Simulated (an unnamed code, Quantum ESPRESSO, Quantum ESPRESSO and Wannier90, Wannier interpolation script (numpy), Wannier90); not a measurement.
# ZrH: intrinsic spin Hall effect

Wanted: a Wannier model of ZrH with spin–orbit coupling and its spin Hall conductivity.

Calculated with Quantum ESPRESSO and Wannier90; PBE, plane waves, spinors with spin–orbit coupling; Wannier interpolation.

**1. Starting point**

Symmetry: I-4m2, No. 119, tetragonal system. The conventional cell has a = 3.288 Å, b = 3.288 Å, c = 5.009 Å, α = 90.00°, β = 90.00°, γ = 90.00°. Zr has 4 H at 2.07 Å nearest. H has 4 Zr at 2.07 Å nearest. Farther neighbours are not listed.

The cell is taken from the Materials Project. The cell comes from a database of computed structures and need not be a phase that has been made.

**2. The state with spin–orbit coupling**

Without spin–orbit coupling the spin Hall conductivity of a non-magnetic crystal vanishes, so the run uses two-component states. It also sets the energy scale for the windows of the Wannier step.

Input file scf.in:

```
&control
  calculation = 'scf', prefix = 'w', outdir = './tmp', pseudo_dir = './pseudo'
/
&system
  ibrav = 0, nat = 2, ntyp = 2
  ecutwfc = 61
  occupations = 'smearing', smearing = 'fd', degauss = 0.003675
  nbnd = 31
  noncolin = .true., lspinorb = .true.
/
&electrons
  conv_thr = 1e-09, mixing_beta = 0.4, mixing_mode = 'plain', electron_maxstep = 100
/
CELL_PARAMETERS angstrom
 -1.64390800 1.64390800 2.50439900
 1.64390800 -1.64390800 2.50439900
 1.64390800 1.64390800 -2.50439900
ATOMIC_SPECIES
 Zr 1.0 Zr.upf
 H 1.0 H.upf
ATOMIC_POSITIONS crystal
 Zr 0.00000000 0.00000000 0.00000000
 H 0.75000000 0.25000000 0.50000000
K_POINTS automatic
 9 9 9 0 0 0
```

Started as:

```sh
$ OMP_NUM_THREADS=1 mpirun -n 2 pw.x -nk 2 -in scf.in > scf.out
```

The program printed:

```text
[excerpt: banner, timings and solver notes left out]
Program PWSCF v.7.5 starts
     bravais-lattice index     =            0
     lattice parameter (alat)  =       6.4575  a.u.
     unit-cell volume          =     182.6901 (a.u.)^3
     number of atoms/cell      =            2
     number of atomic types    =            2
     number of electrons       =        13.00
     number of Kohn-Sham states=           31
     kinetic-energy cutoff     =      61.0000  Ry
     charge density cutoff     =     244.0000  Ry
     scf convergence threshold =      1.0E-09
     mixing beta               =       0.4000
     number of iterations used =            8  plain     mixing
     Exchange-correlation= PBE
                           (   1   4   3   4   0   0   0)
     Non magnetic calculation with spin-orbit
     celldm(1)=   6.457469  celldm(2)=   0.000000  celldm(3)=   0.000000
     celldm(4)=   0.000000  celldm(5)=   0.000000  celldm(6)=   0.000000
     crystal axes: (cart. coord. in units of alat)
               a(1) = (  -0.481076   0.481076   0.732892 )
               a(2) = (   0.481076  -0.481076   0.732892 )
               a(3) = (   0.481076   0.481076  -0.732892 )
     reciprocal axes: (cart. coord. in units 2 pi/alat)
               b(1) = ( -0.000000  1.039336  0.682229 )
               b(2) = (  1.039336 -0.000000  0.682229 )
               b(3) = (  1.039336  1.039336  0.000000 )
     PseudoPot. # 1 for Zr read from file:
     ./pseudo/Zr.upf
     Pseudo is Norm-conserving + core correction, Zval = 12.0
     Generated using ONCVPSP code by D. R. Hamann
     PseudoPot. # 2 for H  read from file:
     ./pseudo/H.upf
     Pseudo is Norm-conserving, Zval =  1.0
     Generated using ONCVPSP code by D. R. Hamann
     atomic species   valence    mass     pseudopotential
     Zr               12.00     1.00000     Zr( 1.00)
     H                 1.00     1.00000     H ( 1.00)
      8 Sym. Ops. (no inversion) found
   Cartesian axes
     site n.     atom                  positions (alat units)
         1        Zr     tau(   1) = (   0.0000000   0.0000000   0.0000000  )
         2        H      tau(   2) = (   0.0000000   0.4810764   0.3664461  )
     number of k points=    75  Fermi-Dirac smearing, width (Ry)=  0.0037
                       cart. coord. in units 2pi/alat
        k(    1) = (   0.0000000   0.0000000   0.0000000), wk =   0.0013717
        k(    2) = (   0.1154818   0.1154818   0.0000000), wk =   0.0054870
[... cut ...]
    16.4425  16.4493  17.1891  17.2189  19.9861  20.0013  20.7381  20.8320
    22.1698  22.2427  25.3277  25.4017  28.7346  28.7394  31.3988
          k =-0.0000 0.6929-0.0000 (  1478 PWs)   bands (ev):
   -36.6225 -36.6225 -15.9689 -15.9306 -14.3515 -14.2846 -14.0699 -14.0519
     6.7461   6.8360  10.8957  10.9063  11.6002  11.6680  14.5453  14.5553
    15.7755  15.7897  17.8385  17.8543  19.2521  19.2938  20.6097  20.6350
    23.6609  23.6806  24.9796  24.9883  28.4714  28.5205  30.9897
          k = 0.1155 0.8084-0.0000 (  1483 PWs)   bands (ev):
   -36.6205 -36.6205 -15.9731 -15.9374 -14.3343 -14.2766 -14.1037 -14.0899
     6.8530   6.9391  10.3725  10.3774  11.7975  11.8450  14.8505  14.8551
    16.4582  16.4659  18.1030  18.1323  18.7721  18.8117  20.6461  20.7036
    22.5906  22.6421  25.4624  25.5512  29.5781  29.6097  30.9129
          k =-0.0000-0.0000 0.6064 (  1456 PWs)   bands (ev):
   -36.6296 -36.6296 -15.9459 -15.9459 -14.3106 -14.3106 -14.0197 -14.0197
     6.7769   6.7769   9.5289   9.5289  12.1102  12.1102  16.4430  16.4430
    16.4921  16.4921  16.6129  16.6129  21.0110  21.0110  21.1066  21.1066
    21.2922  21.2922  24.8852  24.8852  27.8100  27.8100  32.8918
          k = 0.0000 0.9239-0.0000 (  1452 PWs)   bands (ev):
   -36.6254 -36.6254 -15.9642 -15.9452 -14.3324 -14.3057 -14.0444 -14.0422
     6.8235   6.8681   9.6902   9.6910  12.0422  12.0639  16.1276  16.1444
    16.6302  16.6494  17.1247  17.1499  19.5474  19.5668  21.3288  21.3596
    21.5476  21.5563  25.1299  25.1525  28.5175  28.5372  32.2201
     the Fermi energy is    12.1695 ev
!    total energy              =    -102.45675734 Ry
     estimated scf accuracy    <          1.0E-11 Ry
     smearing contrib. (-TS)   =      -0.00088566 Ry
     internal energy E=F+TS    =    -102.45587168 Ry
     The total energy is F=E-TS. E is the sum of the following terms:
     one-electron contribution =     -20.53223951 Ry
     hartree contribution      =      14.76660009 Ry
     xc contribution           =     -20.74137308 Ry
     ewald contribution        =     -75.94885918 Ry
     convergence has been achieved in   9 iterations
     XML data file, charge density, pseudopotentials, collected wavefunctions
     Called by init_run:
     Called by electrons:
     Called by c_bands:
     Called by *egterg:
     Called by h_psi:
                                        0.00s GPU  (    1429 calls)
     General routines
     Parallel routines
=------------------------------------------------------------------------------=
   JOB DONE.
=------------------------------------------------------------------------------=
=------------------------------------------------------------------------------=
   JOB DONE.
=------------------------------------------------------------------------------=
```

It took 58 s on 2 MPI ranks of Arm Neoverse V2, shared host.

This step gave:

| Quantity | Value |
| --- | --- |
| Fermi energy | 12.17 eV |

The run, held to time reversal, converged; its Fermi energy lies at 12.17 eV on this program's zero.

**3. Reference path**

A path that lies mostly off the mesh serves as the test of the interpolation.

Input file bands.in:

```
&control
  calculation = 'bands', prefix = 'w', outdir = './tmp', pseudo_dir = './pseudo', verbosity = 'low'
/
&system
  ibrav = 0, nat = 2, ntyp = 2
  ecutwfc = 61
  occupations = 'smearing', smearing = 'fd', degauss = 0.003675
  nbnd = 31
  noncolin = .true., lspinorb = .true.
/
&electrons
  conv_thr = 1e-09, mixing_beta = 0.4, mixing_mode = 'plain', electron_maxstep = 100, diago_full_acc = .true.
/
CELL_PARAMETERS angstrom
 -1.64390800 1.64390800 2.50439900
 1.64390800 -1.64390800 2.50439900
 1.64390800 1.64390800 -2.50439900
ATOMIC_SPECIES
 Zr 1.0 Zr.upf
 H 1.0 H.upf
ATOMIC_POSITIONS crystal
 Zr 0.00000000 0.00000000 0.00000000
 H 0.75000000 0.25000000 0.50000000
K_POINTS crystal_b
6
 0.00000000 0.00000000 0.00000000 10
 -0.00000000 0.00000000 0.50000000 10
 0.25000000 0.25000000 0.25000000 10
 0.00000000 0.50000000 -0.00000000 10
 0.00000000 0.00000000 0.00000000 10
 0.50000000 0.50000000 -0.50000000 10
```

Started as:

```sh
$ OMP_NUM_THREADS=1 mpirun -n 2 pw.x -nk 2 -in bands.in > bands.out
```

The program printed:

```text
[excerpt: banner, timings and solver notes left out]
[banner, memory and clock lines left out]
     bravais-lattice index     =            0
     lattice parameter (alat)  =       6.4575  a.u.
     unit-cell volume          =     182.6901 (a.u.)^3
     number of atoms/cell      =            2
     number of atomic types    =            2
     number of electrons       =        13.00
     number of Kohn-Sham states=           31
     kinetic-energy cutoff     =      61.0000  Ry
     charge density cutoff     =     244.0000  Ry
     Exchange-correlation= PBE
[...]
16.5241  16.5241  16.6343  16.6343  20.9650  20.9650  21.0502  21.0502
    21.2269  21.2269  24.9277  24.9277  27.8266  27.8266  32.8620
          k = 0.0000 0.0000 0.6822 (  1436 PWs)   bands (ev):
   -36.6269 -36.6269 -15.9552 -15.9552 -14.3229 -14.3229 -14.0251 -14.0251
     6.8194   6.8194   9.4834   9.4834  12.1665  12.1665  16.6011  16.6011
    16.7053  16.7053  16.8028  16.8028  20.7067  20.7067  20.8394  20.8394
    20.9307  20.9307  25.1296  25.1296  27.8916  27.8916  32.7345
     XML data file, pseudopotentials, collected wavefunctions
                                        0.00s GPU  (    1309 calls)
                                        0.00s GPU  (    1309 calls)
```

The job ended after 31 s (2 MPI ranks; 62 s of CPU time).

**4. States on the Wannier mesh**

This interface needs every point of a uniform mesh, without symmetry, and many empty states for the outer window.

Input file nscf.in:

```
&control
  calculation = 'nscf', prefix = 'w', outdir = './tmp', pseudo_dir = './pseudo', verbosity = 'low'
/
&system
  ibrav = 0, nat = 2, ntyp = 2
  ecutwfc = 61
  occupations = 'smearing', smearing = 'fd', degauss = 0.003675
  nbnd = 50
  noncolin = .true., lspinorb = .true.
  nosym = .true., noinv = .true.
/
&electrons
  conv_thr = 1e-09, mixing_beta = 0.4, mixing_mode = 'plain', electron_maxstep = 100, diago_full_acc = .true.
/
CELL_PARAMETERS angstrom
 -1.64390800 1.64390800 2.50439900
 1.64390800 -1.64390800 2.50439900
 1.64390800 1.64390800 -2.50439900
ATOMIC_SPECIES
 Zr 1.0 Zr.upf
 H 1.0 H.upf
ATOMIC_POSITIONS crystal
 Zr 0.00000000 0.00000000 0.00000000
 H 0.75000000 0.25000000 0.50000000
K_POINTS crystal
216
 0.0000000000 0.0000000000 0.0000000000 0.00462963
 0.0000000000 0.0000000000 0.1666666667 0.00462963
 0.0000000000 0.0000000000 0.3333333333 0.00462963
 ... (the rest of the uniform mesh)
```

Started as:

```sh
$ OMP_NUM_THREADS=1 mpirun -n 2 pw.x -nk 2 -in nscf.in > nscf.out
```

The program printed:

```text
[excerpt: banner, timings and solver notes left out]
[banner, memory and clock lines left out]
     bravais-lattice index     =            0
     lattice parameter (alat)  =       6.4575  a.u.
     unit-cell volume          =     182.6901 (a.u.)^3
     number of atoms/cell      =            2
     number of atomic types    =            2
     number of electrons       =        13.00
     number of Kohn-Sham states=           50
     kinetic-energy cutoff     =      61.0000  Ry
     charge density cutoff     =     244.0000  Ry
[...]
Dense  grid:    11675 G-vectors     FFT dimensions: (  36,  36,  36)
     The potential is recalculated from file :
     ./tmp/w.save/charge-density
     Starting wfcs are   22 randomized atomic wfcs +   28 random wfcs
     Band Structure Calculation
     End of band structure calculation
     Number of k-points >= 100: set verbosity='high' to print the bands.
     the Fermi energy is    12.1566 ev
     (compare with:    12.1695 eV, computed in scf)
     XML data file, pseudopotentials, collected wavefunctions
                                        0.00s GPU  (    3742 calls)
                                        0.00s GPU  (    3742 calls)
```

Elapsed: 3.6 min, on 2 MPI ranks.

**5. Overlaps, projections and spin matrices**

Overlaps between neighbouring points give spreads and the position operator; the spin matrices serve the spin current.

Input file pw2wan.in:

```
&inputpp
  outdir = './tmp', prefix = 'w', seedname = 'w'
  write_mmn = .true., write_amn = .true., write_spn = .true., spn_formatted = .true.
/
```

Started as:

```sh
$ OMP_NUM_THREADS=1 mpirun -n 2 pw2wannier90.x -in pw2wan.in > pw2wannier90.out
```

The program printed:

```text
[excerpt: banner, timings and solver notes left out]
[banner, memory and clock lines left out]
     Reading nscf_save data
     ./tmp/w.save/
     IMPORTANT: XC functional enforced from input :
     Exchange-correlation= PBE
                           (   1   4   3   4   0   0   0)
     Any further DFT definition will be discarded
     Please, verify this is what you really want
     Reading collected, re-writing distributed wavefunctions
      Spin CASE ( non-collinear )
  Wannier mode is: standalone
  -----------------
  *** Reading nnkp
  -----------------
[...]
0.000000    0.000000    0.000000  1  1  1    1.000000
[... cut ...]
  *** Compute  A projections
  Number of local k points =      216
  AMN calculated
  ---------------
  *** Compute  M
  ---------------
  Number of local k points =      216
  MMN calculated
  ------------------
  *** Compute  Spin
  ------------------
  Number of local k points =      216
  SPIN calculated
  *** Orbital terms are not computed
  *** SHC terms are not computed
  ----------------
  *** Write bands
  ----------------
  *** Plot info is not printed
  *** Parity info is not printed
  ------------
  *** Stop pp
  ------------
     Internal routines:
     Internal routines:
```

Elapsed: 57 s, on 2 MPI ranks.

**6. Subspace and localisation**

Wannier90 first disentangles the subspace, then fixes the gauge.

Input file w.win:

```
num_wann = 20
num_bands = 42
exclude_bands = 1-8
dis_win_max = 43.36
dis_froz_max = 15.17
dis_num_iter = 200
dis_conv_tol = 1e-7
dis_mix_ratio = 0.8
num_iter = 200
conv_tol = 1e-6
conv_window = 4
num_print_cycles = 50
guiding_centres = true
spinors = true
spn_formatted = true
write_u_matrices = true
begin projections
f=0.000000,0.000000,0.000000:s;p;d
f=0.750000,0.250000,0.500000:s
end projections
begin unit_cell_cart
ang
 -1.64390800 1.64390800 2.50439900
 1.64390800 -1.64390800 2.50439900
 1.64390800 1.64390800 -2.50439900
end unit_cell_cart
begin atoms_frac
Zr 0.00000000 0.00000000 0.00000000
H 0.75000000 0.25000000 0.50000000
end atoms_frac
mp_grid = 6 6 6
begin kpoints
 0.0000000000 0.0000000000 0.0000000000
 0.0000000000 0.0000000000 0.1666666667
 0.0000000000 0.0000000000 0.3333333333
 ... (the rest of the uniform mesh)
end kpoints
```

Started as:

```sh
$ OMP_NUM_THREADS=1 mpirun -n 2 wannier90.x w > wannier90.out
```

The program printed:

```text
[excerpt: banners, tables of k-points and intermediate centres left out]
                                    SYSTEM
                                    ------
                              Lattice Vectors (Ang)
                    a_1    -1.643908   1.643908   2.504399
                    a_2     1.643908  -1.643908   2.504399
                    a_3     1.643908   1.643908  -2.504399
                   Unit Cell Volume:      27.07189  (Ang^3)
                        Reciprocal-Space Vectors (Ang^-1)
                    b_1    -0.000000   1.911051   1.254430
                    b_2     1.911051  -0.000000   1.254430
                    b_3     1.911051   1.911051  -0.000000
 *----------------------------------------------------------------------------*
 |   Site       Fractional Coordinate          Cartesian Coordinate (Ang)     |
 +----------------------------------------------------------------------------+
 | zr   1   0.00000   0.00000   0.00000   |    0.00000   0.00000   0.00000    |
 | h    1   0.75000   0.25000   0.50000   |    0.00000   1.64391   1.25220    |
 *----------------------------------------------------------------------------*
                                ------------
                                K-POINT GRID
                                ------------
             Grid size =  6 x  6 x  6      Total points =  216
 *---------------------------------- MAIN ------------------------------------*
 |  Number of Wannier Functions               :                20             |
 |  Number of Objective Wannier Functions     :                20             |
 |  Number of input Bloch states              :                42             |
[... cut ...]
             <<<      Delta < 1.000E-07  over  3 iterations     >>>
             <<< Disentanglement convergence criteria satisfied >>>
        Final Omega_I    22.21642731 (Ang^2)
 +----------------------------------------------------------------------------+
 Writing checkpoint file w.chk... done
 *------------------------------- WANNIERISE ---------------------------------*
[... further iterations ...]
 Initial State
[... further iterations ...]
    100    -0.616E-01     0.1677196406       29.8374076452      10.10  <-- CONV
    150    -0.146E-01     0.0730295577       27.0716113264      12.60  <-- CONV
    200    -0.590E-03     0.0141704120       26.8897078728      15.11  <-- CONV
 Final State
  WF centre and spread    1  ( -0.032917, -0.012651,  0.922568 )     1.48500259
  WF centre and spread    2  (  0.009572,  0.028641, -0.922997 )     1.48552760
  WF centre and spread    3  (  0.010839,  0.042672, -0.922010 )     1.48473780
  WF centre and spread    4  ( -0.032409, -0.008992,  0.922964 )     1.48427957
  WF centre and spread    5  (  0.662985,  0.650831,  0.031194 )     1.51353251
  WF centre and spread    6  (  0.662487,  0.652455,  0.026030 )     1.51346744
  WF centre and spread    7  ( -0.649925, -0.664546, -0.034023 )     1.51378838
  WF centre and spread    8  ( -0.652104, -0.662434, -0.025748 )     1.51341082
  WF centre and spread    9  ( -0.657868,  0.654243,  0.004171 )     1.51272410
  WF centre and spread   10  ( -0.655943,  0.656752, -0.001682 )     1.51279981
  WF centre and spread   11  (  0.008039,  0.000654,  0.037284 )     1.26658972
  WF centre and spread   12  (  0.014191, -0.000068,  0.037210 )     1.26650998
  WF centre and spread   13  (  0.000513, -0.018581, -0.036912 )     1.26698574
  WF centre and spread   14  ( -0.000424, -0.008552, -0.036702 )     1.26618745
  WF centre and spread   15  ( -0.001098,  0.006777, -0.000505 )     1.22029989
  WF centre and spread   16  ( -0.004792,  0.001294,  0.000295 )     1.21980934
  WF centre and spread   17  (  0.659333, -0.659381, -0.001926 )     1.51331504
  WF centre and spread   18  (  0.659393, -0.659002,  0.000605 )     1.51329814
  WF centre and spread   19  ( -0.000006,  1.643906,  1.252200 )     0.66875395
  WF centre and spread   20  ( -0.000009,  1.643904,  1.252178 )     0.66868803
  Sum of centres and spreads ( -0.000142,  3.287922,  2.504194 )    26.88970788
         Spreads (Ang^2)       Omega I      =    22.216427313
        ================       Omega D      =     0.009531547
                               Omega OD     =     4.663749014
    Final Spread (Ang^2)       Omega Total  =    26.889707873
 Writing checkpoint file w.chk... done
 *---------------------------------------------------------------------------*
 |                               PLOTTING                                    |
 *---------------------------------------------------------------------------*
 *===========================================================================*
 *===========================================================================*
 All done: wannier90 exiting
```

Read from the output:

```
gauge-invariant spread : 22.22 Å²
diagonal spread        : 0.009532 Å²
off-diagonal spread    : 4.664 Å²
total spread           : 26.89 Å²
```

[end of part 1 of 3]

[Logs and program files are shortened in this print: banners, set-up blocks, solver, clock and traceback lines can be left out without a mark of their own.]

[Logs are printed without paths, hosts, clocks, repeated set-up lines and the standing remarks that a program may print on its own settings, such as how far it seeks lower states.]

[Hosts, paths, dates, database ids (printed as entryN), source tags and the programs' standing remarks are cut or masked in the printed files.]

[Where a cell is said to come from a database of computed structures, the database is the Materials Project.]

[Lattice constants of own cells that a recipe calls measured were typed without a cited source.]
